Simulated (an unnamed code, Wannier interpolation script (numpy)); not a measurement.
# Strain and the Hall conductivities of AlRu

How sensitive is the Hall response of AlRu to the lattice?

Main program and level: unnamed code; LDA, plane waves, spinors with spin–orbit coupling; Wannier interpolation.

## 1. The starting structure

It takes space group Pm-3m (No. 221, cubic). Conventional cell: a = 2.992 Å, b = 2.992 Å, c = 2.992 Å, α = 90.00°, β = 90.00°, γ = 90.00°. Nearest to Al lie 8 Ru at 2.59 Å. Ru has 8 Al at 2.59 Å nearest. Farther neighbours are not listed.

The cell is taken from the Crystallography Open Database. 

## 2. Self-consistent run, the unnamed code

Without spin–orbit coupling the spin Hall conductivity of a non-magnetic crystal vanishes, so the run uses two-component states. It also sets the energy scale for the windows of the Wannier step. A path through the zone is solved too, as a test for the model.

File input.yaml:

```yaml
crystal:
  lattice:
    - [2.9916, 0.0, 0.0]
    - [0.0, 2.9916, 0.0]
    - [0.0, 0.0, 2.9916]
  atoms:
    - { symbol: Al, position: [0.0, 0.0, 0.0] }
    - { symbol: Ru, position: [0.5, 0.5, 0.5] }
kpoints:
  mp_grid: { grid: [7, 7, 7] }
  band_path:
    path:
      - [0.0, 0.0, 0.0]
      - [0.0, 0.5, 0.0]
      - [0.5, 0.5, 0.0]
      - [0.0, 0.0, 0.0]
      - [0.5, 0.5, 0.5]
      - [0.0, 0.5, 0.0]
    npoints: 15
scf:
  occupations: { method: fermi_dirac, width: 0.05 }
  n_extra_bands: 17
  max_iter: 120
hamiltonian:
  xc: lda
magnetization:
  noncollinear: true
  spin_orbit: true
output:
  write_bands: true
  eigenvalues: true
checkpoint:
  write: ck
```

On the command line:

```
> dft run input.yaml --threads 2 --pin off --max-ram 5120MiB --backend cpu --events-out ev --progress --plain --runs-dir out
```

Numbers of over 12 decimals in the logs are rounded to 6 here.

Output:

```text
scf.n_extra_bands = 17 over 19 filled bands (N_el = 19.0): the run solves 36 bands
Engine: dft, aarch64-unknown-linux-gnu
Pseudopotentials: kind: paw_fr
Pseudopotential: Al, paw_fr, valence charge 3, recommended cutoff 420 eV (normal), Al.paw#standard-fr
Pseudopotential: Ru, paw_fr, valence charge 16, recommended cutoff 420 eV (normal), Ru.paw#standard-fr
Functional definition: SPW92
[...]
k-point 0: bands = [... 15 lower, 15.9508, 15.9508, 15.9508, 16.1693, 16.1693, 21.6555, 21.6555, 21.9521, ... 13 higher]
  k-point 1: bands = [... 15 lower, 15.5128, 15.6303, 15.6303, 16.0927, 16.0927, 20.3553, 20.3553, 22.4912, ... 13 higher]
  k-point 2: bands = [... 15 lower, 14.7376, 14.8620, 14.8620, 16.1857, 16.1857, 18.5678, 18.5678, 24.1515, ... 13 higher]
  k-point 19: bands = [... 15 lower, 16.7218, 16.8108, 16.8108, 18.3746, 18.3746, 18.9388, 18.9388, 20.3443, ... 13 higher]
[key lines of the parts left out:]
SCF converged after 7 iterations
Magnetization: |M| = 0.0000 μB,  M = (+0.0000, +0.0000, +0.0000) μB
Free energy (F): -6273.973113 eV
Fermi energy:    15.860726 eV
```

The job ended after 4.5 s (2 threads of Arm Neoverse V2, shared host; peak memory 0.33 GiB; 8.8 s of CPU time).

This step gave:

| Quantity | Value |
| --- | --- |
| Fermi energy | 15.86 eV |

The run, held to time reversal, converged; its Fermi energy lies at 15.86 eV on this program's zero.

## 3. Wannier functions

Hall sums need up to millions of k-points, far too many to solve directly. Wannier functions carry the Hamiltonian from a coarse mesh to any point. States in the frozen window are kept exactly on the mesh, and the wide outer window gives the s and p orbitals states to project on.

Trial orbitals: Al 3s, Al 3p, Ru 5s, Ru 5p and Ru 4d (26 spinor functions). The windows are counted from the Fermi energy of the run before: outer to 44.1 eV above it, frozen to 3.0 eV.

input.yaml, the sections that differ from step 2:

```yaml
kpoints:
  mp_grid: { grid: [7, 7, 7] }
checkpoint:
  read: ck
output:
  wannier:
    kmesh: [5, 5, 5]
    projections:
      - { species: Al, l: s, shell: 3 }
      - { species: Al, l: p, shell: 3 }
      - { species: Ru, l: s, shell: 5 }
      - { species: Ru, l: p, shell: 5 }
      - { species: Ru, l: d, shell: 4 }
    seedname: w
    disentanglement: { window: [6.02, 59.99], frozen_window: [6.02, 18.86] }
# crystal, scf, hamiltonian, magnetization: as in step 2
```

Output:

```text
Ru: the file doesn't list 5p, so it is added from the neutral free atom; the dataset's partial waves leave at most 2.3e-2 of an orbital's norm unspanned inside its sphere
[...]
Crystal: 2 atoms, lattice volume = 26.774 Å³
Basis set: ecut = 420 eV, 485 PW (Γ)
Bands: 36, of which v1, the nominal top of the filled ones, is band 19 counted from 1 (18 counted from 0)
[...]
k-point 0: bands = [... 15 lower, 15.9508, 15.9508, 15.9508, 16.1693, 16.1693, 21.6555, 21.6555, 21.9521, ... 13 higher]
  k-point 1: bands = [... 15 lower, 15.5128, 15.6303, 15.6303, 16.0927, 16.0927, 20.3553, 20.3553, 22.4912, ... 13 higher]
  k-point 2: bands = [... 15 lower, 14.7376, 14.8620, 14.8620, 16.1857, 16.1857, 18.5678, 18.5678, 24.1515, ... 13 higher]
  k-point 19: bands = [... 15 lower, 16.7219, 16.8108, 16.8108, 18.3746, 18.3746, 18.9388, 18.9388, 20.3443, ... 13 higher]
[key lines of the parts left out:]
SCF converged after 3 iterations
Magnetization: |M| = 0.0000 μB,  M = (+0.0000, +0.0000, +0.0000) μB
Free energy (F): -6273.973113 eV
Fermi energy:    15.860759 eV
```

Run time: 12 s. Hardware: 2 threads; peak memory 0.6 GiB; 21 s of CPU time.

The run wrote the overlaps, projections and energies for the next step.

## 4. Berry-phase sums

Now the model is summed over the zone. Several meshes show the convergence; the finer ones use the symmetry of the state to skip equivalent points.

A script picks the subspace from the projections, lowers the spread by a short descent, and takes spin and orbital operators from the orthonormalised projections. Pairs of states closer than 0.02 eV are damped in the spin and orbital sums (the key broadening serves the optics alone). Meshes are rounded to multiples of the Wannier mesh, and the results are averaged over the point group, which imposes its zeros and equalities. The tops of the windows are set anew from the energies on the Wannier mesh. The key l_leaves_out drops the listed p shells from the orbital operator. 

File berry.in:

```
seed = w
model = projections
fermi_energy = 15.86073
temperature = 300
threads = 2
electrons = 11
meshes = 25 25 25  55 55 55  85 85 85
reduce_mesh = true
outer_window = 6.02 58.57
frozen_window = 6.02 18.86
subspace_iterations = 15
spread_steps = 150
start = atomic
l_leaves_out = 4  # p shells of the metals
broadening = 0.05
bands_file = bands.tsv
path = 0 0 0  0 0.5 0  0.5 0.5 0  0 0 0  0.5 0.5 0.5  0 0.5 0
check_window = 1.5
```

On the command line:

```
> python berry.py berry.in
```

Output:

```text
Wannier interpolation of Berry-phase quantities

 bands 74, functions 26, k-points 125 (5 5 5), neighbours 6
 states in the outer window: 56 to 64; frozen: 12 to 14
 subspace: Omega_I = 20.6675 A^2 after 15 iterations; least singular value of the projections 5.87e-02; spread descent 49 steps; share on the trial orbitals 0.9817
 total spread 33.9706 A^2
   n      centre (A)                     spread (A^2)
   1    0.0000    0.0000    0.0000     1.2347
   2    0.0000    0.0000    0.0000     1.2347
   3    0.0000    0.0000    0.0000     1.3072
   4    0.0000    0.0000    0.0000     1.3072
   5    0.0000    0.0000    0.0000     1.3072
   6    0.0000    0.0000    0.0000     1.3072
[...]
sums are averaged over 96 operations of the point group (48 with time reversal)
 Fermi level of the model for 11 electrons at 300 K: 15.8448 eV (-16 meV from the typed one)

 bands on the path within 1.5 eV of the Fermi level: miss against the run's own, r.m.s. 18.0 meV, largest 85 meV (738 levels)
 model ready after 9 s

 anomalous Hall conductivity at the Fermi level (S/cm)
   mesh            T = 0: yz          zx          xy    |  T: yz          zx          xy       seconds   points summed
   25   25   25          0.0         0.0         0.0  |         0.0         0.0         0.0       9.6     15625
   55   55   55          0.0         0.0         0.0  |         0.0         0.0         0.0       4.2      7000
   85   85   85          0.0         0.0         0.0  |         0.0         0.0         0.0      12.3     20625
 mesh 25 25 25: spin Hall z:xy x:yz y:zx      86.6      86.6      86.6; orbital     808.1     808.1     808.1; Nernst   0.000   0.000   0.000
 mesh 55 55 55: spin Hall z:xy x:yz y:zx      86.9      86.9      86.9; orbital     830.5     830.5     830.5; Nernst   0.000   0.000   0.000
 mesh 85 85 85: spin Hall z:xy x:yz y:zx      88.2      88.2      88.2; orbital     828.3     828.3     828.3; Nernst   0.000   0.000   0.000
 largest part removed by the averaging on the shifted mesh 25 25 25 (noise of model and mesh): ahc 0, shc 25, ohc 142

 at the Fermi level, T = 300 K: states below 11.001, density of states 1.597 /eV a cell
[...]
plasma energies xx yy zz (eV):    7.749    7.749    7.749
[...]
spin Hall conductivity ((hbar/e) S/cm); rows current, columns field
   x         0.0        0.0        0.0
             0.0        0.0       88.2
             0.0      -88.2        0.0
   y         0.0        0.0      -88.2
             0.0        0.0        0.0
            88.2        0.0        0.0
   z         0.0       88.2        0.0
           -88.2        0.0        0.0
             0.0        0.0        0.0
 orbital (atom-centred) Hall conductivity ((hbar/e) S/cm); rows current, columns field
   x         0.0        0.0        0.0
             0.0        0.0      828.3
             0.0     -828.3        0.0
   y         0.0        0.0     -828.3
             0.0        0.0        0.0
           828.3        0.0        0.0
   z         0.0      828.3        0.0
          -828.3        0.0        0.0
             0.0        0.0        0.0
[...]
done after 35 s
```

The job ended after 36 s (2 threads; peak memory 0.37 GiB; 63 s of CPU time).

The model follows the run's bands within 1.5 eV of the Fermi energy to 18 meV r.m.s. and 85 meV at worst, inside the 50 and 400 meV that were set as limits.

On the meshes from coarse to fine the spin Hall component z:xy at 300 K reads 87, 87 and 88 (hbar/e) S/cm. The last step changes it by about 1 %, so at the Fermi energy the sum has settled for this model.

T = 300 K, mesh [85, 85, 85]. The spin Hall conductivity, z:xy = x:yz = y:zx by shift of the Fermi energy, zero at the neutral filling:

```
shift of the Fermi energy (eV)  spin Hall conductivity, z:xy = x:yz = y:zx ((hbar/e) S/cm)
                         -1.50                                                        -871
                         -1.35                                                       -1000
                         -1.20                                                        -670
                         -1.05                                                        -408
                         -0.95                                                        -264
                         -0.80                                                        -175
                         -0.65                                                        -160
                         -0.50                                                       -26.9
                         -0.35                                                         110
                         -0.20                                                         114
                         -0.05                                                        95.2
                          0.00                                                        88.2
                          0.05                                                          86
                          0.20                                                        54.3
                          0.35                                                        20.6
                          0.50                                                         9.2
                          0.65                                                         1.2
                          0.80                                                        -3.5
                          0.95                                                        -4.8
                          1.05                                                        -5.9
                          1.20                                                         1.7
                          1.35                                                        19.2
                          1.50                                                          63
```

## 5. The state with spin–orbit coupling, the unnamed code

The cell is changed (volume strain +0.030, counted from the unstrained cell), and the chain is run anew.

The cell differs from the one that the last finished run ended in (a 2.992 → 3.021 Å, b 2.992 → 3.021 Å, c 2.992 → 3.021 Å).

input.yaml, the sections that differ from step 3:

```yaml
crystal:
  lattice:
    - [3.02122173, 0.0, 0.0]
    - [0.0, 3.02122173, 0.0]
    - [0.0, 0.0, 3.02122173]
  atoms:
    - { symbol: Al, position: [0.0, 0.0, 0.0] }
    - { symbol: Ru, position: [0.5, 0.5, 0.5] }
kpoints:
  mp_grid: { grid: [7, 7, 7] }
  band_path:
    path:
      - [0.0, 0.0, 0.0]
      - [0.0, 0.5, 0.0]
      - [0.5, 0.5, 0.0]
      - [0.0, 0.0, 0.0]
      - [0.5, 0.5, 0.5]
      - [0.0, 0.5, 0.0]
    npoints: 15
output:
  write_bands: true
  eigenvalues: true
checkpoint:
  write: ck
# scf, hamiltonian, magnetization: as in step 3
```

On the command line:

```
> dft run input.yaml --threads 2 --pin off --max-ram 5120MiB --backend cpu --events-out ev --progress --plain --runs-dir out
```

Output:

```text
[...]
Crystal: 2 atoms, lattice volume = 27.577 Å³
Basis set: ecut = 420 eV, 515 PW (Γ)
Bands: 36, of which v1, the nominal top of the filled ones, is band 19 counted from 1 (18 counted from 0)
Symmetry: 48 space group operations + 48 with time reversal
[...]
k-points: 20 of 343
Projection manifold: j_resolved (fully-relativistic pseudo-atomic orbitals)
[...]
k-point 0: bands = [... 15 lower, 15.3749, 15.3749, 15.3749, 15.5923, 15.5923, 20.9544, 20.9544, 21.2411, ... 13 higher]
  k-point 1: bands = [... 15 lower, 14.9553, 15.0713, 15.0713, 15.5149, 15.5149, 19.6583, 19.6583, 21.7673, ... 13 higher]
  k-point 2: bands = [... 15 lower, 14.2107, 14.3347, 14.3347, 15.6017, 15.6017, 17.8898, 17.8898, 23.3974, ... 13 higher]
  k-point 19: bands = [... 15 lower, 16.1186, 16.2031, 16.2031, 17.7392, 17.7392, 18.1943, 18.1943, 19.6724, ... 13 higher]
[key lines of the parts left out:]
SCF converged after 7 iterations
Magnetization: |M| = 0.0000 μB,  M = (+0.0000, +0.0000, +0.0000) μB
Free energy (F): -6273.918534 eV
Fermi energy:    15.293917 eV
```

Elapsed: 5 s, on 2 threads; peak memory 0.34 GiB; 9.6 s of CPU time.

This step gave:

```
Fermi energy : 15.29 eV
```

The run, held to time reversal, converged; its Fermi energy lies at 15.29 eV on this program's zero.

## 6. The Wannier set

The Wannier step is made anew for this run.

Trial orbitals: Al 3s, Al 3p, Ru 5s, Ru 5p and Ru 4d (26 spinor functions). The windows are counted from the Fermi energy of the run before: outer to 43.3 eV above it, frozen to 3.0 eV.

input.yaml, the sections that differ from step 5:

```yaml
kpoints:
  mp_grid: { grid: [7, 7, 7] }
checkpoint:
  read: ck
output:
  wannier:
    kmesh: [5, 5, 5]
    projections:
      - { species: Al, l: s, shell: 3 }
      - { species: Al, l: p, shell: 3 }
      - { species: Ru, l: s, shell: 5 }
      - { species: Ru, l: p, shell: 5 }
      - { species: Ru, l: d, shell: 4 }
    seedname: w
    disentanglement: { window: [5.63, 58.56], frozen_window: [5.63, 18.29] }
# crystal, scf, hamiltonian, magnetization: as in step 5
```

Output:

```text
[...]
Crystal: 2 atoms, lattice volume = 27.577 Å³
Basis set: ecut = 420 eV, 515 PW (Γ)
Bands: 36, of which v1, the nominal top of the filled ones, is band 19 counted from 1 (18 counted from 0)
Symmetry: 48 space group operations + 48 with time reversal
[...]
k-points: 20 of 343
Projection manifold: j_resolved (fully-relativistic pseudo-atomic orbitals)
[...]
k-point 0: bands = [... 15 lower, 15.3749, 15.3749, 15.3749, 15.5923, 15.5923, 20.9544, 20.9544, 21.2411, ... 13 higher]
  k-point 1: bands = [... 15 lower, 14.9553, 15.0713, 15.0713, 15.5149, 15.5149, 19.6583, 19.6583, 21.7673, ... 13 higher]
  k-point 2: bands = [... 15 lower, 14.2107, 14.3347, 14.3347, 15.6017, 15.6017, 17.8898, 17.8898, 23.3974, ... 13 higher]
  k-point 19: bands = [... 15 lower, 16.1186, 16.2031, 16.2031, 17.7392, 17.7392, 18.1943, 18.1943, 19.6724, ... 13 higher]
[key lines of the parts left out:]
SCF converged after 3 iterations
Magnetization: |M| = 0.0000 μB,  M = (+0.0000, +0.0000, +0.0000) μB
Free energy (F): -6273.918534 eV
Fermi energy:    15.293937 eV
```

The job ended after 12 s (2 threads; peak memory 0.61 GiB).

The run warns that some states missed the solver's threshold; the test on the path below shows whether that reached the model.

The run wrote the overlaps, projections and energies for the next step.

## 7. Sums over the zone

The script again builds its own model from the overlaps and sums it.

File berry.in:

```
seed = w
model = projections
fermi_energy = 15.29392
temperature = 300
threads = 2
electrons = 11
meshes = 25 25 25  55 55 55  85 85 85
reduce_mesh = true
outer_window = 5.63 57.18
frozen_window = 5.63 18.29
subspace_iterations = 15
spread_steps = 150
start = atomic
l_leaves_out = 4  # p shells of the metals
broadening = 0.1
bands_file = bands.tsv
path = 0 0 0  0 0.5 0  0.5 0.5 0  0 0 0  0.5 0.5 0.5  0 0.5 0
check_window = 1.5
```

On the command line:

```
> python berry.py berry.in
```

Output:

```text
Wannier interpolation of Berry-phase quantities

 bands 74, functions 26, k-points 125 (5 5 5), neighbours 6
 states in the outer window: 56 to 64; frozen: 12 to 14
 subspace: Omega_I = 20.8480 A^2 after 15 iterations; least singular value of the projections 6.27e-02; spread descent 49 steps; share on the trial orbitals 0.9823
 total spread 34.3210 A^2
   n      centre (A)                     spread (A^2)
   1    0.0000    0.0000    0.0000     1.2460
   2    0.0000    0.0000    0.0000     1.2460
   3    0.0000    0.0000    0.0000     1.3230
   4    0.0000    0.0000    0.0000     1.3230
   5    0.0000    0.0000    0.0000     1.3230
   6    0.0000    0.0000    0.0000     1.3230
[...]
sums are averaged over 96 operations of the point group (48 with time reversal)
 Fermi level of the model for 11 electrons at 300 K: 15.2773 eV (-17 meV from the typed one)

 bands on the path within 1.5 eV of the Fermi level: miss against the run's own, r.m.s. 16.9 meV, largest 79 meV (794 levels)
 model ready after 9 s

 anomalous Hall conductivity at the Fermi level (S/cm)
   mesh            T = 0: yz          zx          xy    |  T: yz          zx          xy       seconds   points summed
   25   25   25          0.0         0.0         0.0  |         0.0         0.0         0.0       8.9     15625
   55   55   55          0.0         0.0         0.0  |         0.0         0.0         0.0       4.1      7000
   85   85   85          0.0         0.0         0.0  |         0.0         0.0         0.0      11.8     20625
 mesh 25 25 25: spin Hall z:xy x:yz y:zx      95.7      95.7      95.7; orbital     796.5     796.5     796.5; Nernst   0.000   0.000   0.000
 mesh 55 55 55: spin Hall z:xy x:yz y:zx      95.9      95.9      95.9; orbital     818.9     818.9     818.9; Nernst   0.000   0.000   0.000
 mesh 85 85 85: spin Hall z:xy x:yz y:zx      97.5      97.5      97.5; orbital     816.7     816.7     816.7; Nernst   0.000   0.000   0.000
 largest part removed by the averaging on the shifted mesh 25 25 25 (noise of model and mesh): ahc 0, shc 27, ohc 141

 at the Fermi level, T = 300 K: states below 11.001, density of states 1.669 /eV a cell
[...]
plasma energies xx yy zz (eV):    7.553    7.553    7.553
[...]
spin Hall conductivity ((hbar/e) S/cm); rows current, columns field
   x         0.0        0.0        0.0
             0.0        0.0       97.5
             0.0      -97.5        0.0
   y         0.0        0.0      -97.5
             0.0        0.0        0.0
            97.5        0.0        0.0
   z         0.0       97.5        0.0
           -97.5        0.0        0.0
             0.0        0.0        0.0
 orbital (atom-centred) Hall conductivity ((hbar/e) S/cm); rows current, columns field
   x         0.0        0.0        0.0
             0.0        0.0      816.7
             0.0     -816.7        0.0
   y         0.0        0.0     -816.7
             0.0        0.0        0.0
           816.7        0.0        0.0
   z         0.0      816.7        0.0
          -816.7        0.0        0.0
             0.0        0.0        0.0
[...]
done after 34 s
```

It took 34 s on 2 threads; peak memory 0.37 GiB.

The model follows the run's bands within 1.5 eV of the Fermi energy to 17 meV r.m.s. and 79 meV at worst, inside the 50 and 400 meV that were set as limits.

On the meshes from coarse to fine the spin Hall component z:xy at 300 K reads 96, 96 and 98 (hbar/e) S/cm. The last step changes it by about 2 %, so at the Fermi energy the sum has settled for this model.

(Part 1 of 2 ends here.)

[Logs and program files are shortened in this print: banners, set-up blocks, solver, clock and traceback lines can be left out without a mark of their own.]

[Logs are printed without paths, hosts, clocks, repeated set-up lines and the standing remarks that a program may print on its own settings, such as how far it seeks lower states.]

[Hosts, paths, dates, database ids (printed as entryN), source tags and the programs' standing remarks are cut or masked in the printed files.]

[Where a cell is said to come from a database of computed structures, the database is the Materials Project.]

[Lattice constants of own cells that a recipe calls measured were typed without a cited source.]
